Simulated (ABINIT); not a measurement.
BaH2 (P6_3/mmc), treated twice.

Symmetry: P6_3/mmc, No. 194, hexagonal system. The conventional cell has a = 4.462 Å, b = 4.462 Å, c = 6.055 Å, α = 90.00°, β = 90.00°, γ = 120.00°. Nearest to Ba lie 11 H at 2.58 to 3.03 Å. Nearest to H lie 5 Ba at 2.58 to 3.03 Å and 6 H at 2.99 Å. Nearest to H lie 6 Ba at 2.99 Å and 8 H at 2.99 to 3.03 Å. Farther neighbours are not listed.

```
Ba H
1.0
     4.46203    0.00000    0.00000
    -2.23101    3.86423    0.00000
     0.00000    0.00000    6.05529
Ba H
2 4
Direct
  0.66667 0.33333 0.75000
  0.33333 0.66667 0.25000
  0.33333 0.66667 0.75000
  0.66667 0.33333 0.25000
  0.00000 0.00000 0.50000
  0.00000 0.00000 0.00000
```

The cell and positions are those that the Materials Project relaxed with its own functionals (PBE, PBE+U or r2SCAN), kept fixed. Spin-orbit coupling is left out unless a run names it.

The first (ABINIT, G0W0 on PBEsol, norm-conserving files, 3×3×2 mesh, 181 bands, screening to 136.1 eV, Godby-Needs plasmon pole) moved the gap on the mesh from 1.47 eV to 3.02 eV.

**Question.** What gap does the second give (ABINIT, QSGW on PBEsol, norm-conserving files, 3×3×2 mesh, 181 bands, screening to 136.1 eV, Godby-Needs plasmon pole, carried to self-consistency)?

3.66 eV, that is +0.64 eV from the first. Updating levels and orbitals weakens the screening, and without vertex terms the gap overshoots.

The 3×3×2 mesh is coarse for this cell, which bears on the long-range parts of exchange and screening.

In the updated screening the q = 0 part is built from Kohn-Sham bands under a rigid shift, the other q from the quasiparticle levels.

Measured cost of this study's runs, whether or not they are used above (ABINIT, PBEsol, BaH2, 6 atoms, cutoff 32 Ha), all on 4 MPI ranks of Arm Neoverse V2, shared host:

| run | k-mesh | bands | screening cutoff | frequencies | runs | wall time |
| --- | --- | --- | --- | --- | --- | --- |
| SCF | 6×6×4 | – | – | – | 1 | 21 s |
| states at fixed density | 3×3×2 | 199 | – | – | 1 | 69 s |
| screening | 3×3×2 | 181 | 5 Ha | plasmon pole | 1 | 38 s |
| G0W0 self-energy | 3×3×2 | 181 | 5 Ha | plasmon pole | 1 | 17 s |
| QSGW self-energy, one cycle | 3×3×2 | 181 | 5 Ha | plasmon pole | 7 | 2 to 2.1 min each |
| screening, one cycle | 3×3×2 | 181 | 5 Ha | plasmon pole | 12 | 12 to 29 s each |

Each time is that of one step. Some steps read the files of earlier runs, which need not all be listed here.

[Paths, hosts, dates, memory and timing lines, banners, echoed tables and standing remarks are left out of the program output.]

[Logs are printed without paths, hosts, clocks, repeated set-up lines and the standing remarks that a program may print on its own settings, such as how far it seeks lower states.]

[Runs of the session that timed out or met a known fault of the program may be left out.]

[Hosts, paths, dates, database ids (printed as entryN), source tags and the programs' standing remarks are cut or masked in the printed files.]

[G0W0 gaps are taken among the corrected bands and points alone; a level outside them can change the order at an edge.]

[Where the unnamed code stands beside ABINIT at settings called matched, ABINIT's density can come from a denser mesh and the files from another edition; pairs whose starting gaps differed by over 0.03 eV were left out, so agreement reads better than it is.]
